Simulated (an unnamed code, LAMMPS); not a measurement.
## Amorphous 29Ga2O3-71GeO2 (mol %) (86 atoms): a reference run and its variants

Density of this cell: 3.92 g/cm³. The cell holds 86 atoms: 14 Ga, 17 Ge and 55 O. Cell: a = 10.944 Å, b = 10.944 Å, c = 10.944 Å, α = 90.0°, β = 90.0°, γ = 90.0°. 86 atoms (14 Fe, 17 Ge, 55 O) placed at random at 3.74 g/cm³, melted at 5000 K for 10 ps at fixed volume with the Morse and Coulomb pair potential with partial charges (Pedone, Malavasi, Menziani, Cormack and Segre, J. Phys. Chem. B 110, 11780 (2006)). Quenched from 5000 K to 300 K at 100 K/ps and fixed volume, held 5 ps, then minimised at fixed cell. Then Fe was replaced by Ga and the cell scaled by 1.006 (the potential has no terms for the new elements, so the cell is a start for a DFT relaxation).

Geometry: as in the input.

Reference run: Kohn-Sham DFT, PBE, PAW (set soft_2), plane waves (unnamed code), cutoff 420 eV, Γ point, fermi-dirac smearing of 0.05 eV.

- r.m.s. force component: 0.9228 eV/Å
- pressure: -1.41 GPa
- gap (highest filled to lowest empty level): 1.036 eV
- SCF cycles: 9
- time: 15 s on 4 threads of Intel Xeon Platinum 8375C at 2.90GHz (Ice Lake), shared host

Variants, in no order:
A. hamiltonian.dispersion = "d3bjatm" and hamiltonian.xc = "revpbe"
B. functional r2SCAN (500 eV)
C. functional PBEsol

**Question.** Rank the variants by how far their forces lie from the reference's, least first.

A, C, B.

```csv
variant,"Δ force, r.m.s. (meV/Å)",share of r.m.s. force (%)
A. hamiltonian.dispersion = "d3bjatm" and hamiltonian.xc = "revpbe",41.5,4.50
C. functional PBEsol,82.2,8.91
B. functional r2SCAN (500 eV),146,15.8
```

[Logs are printed without paths, hosts, clocks, repeated set-up lines and the standing remarks that a program may print on its own settings, such as how far it seeks lower states.]

[Hosts, paths, dates, database ids (printed as entryN), source tags and the programs' standing remarks are cut or masked in the printed files.]
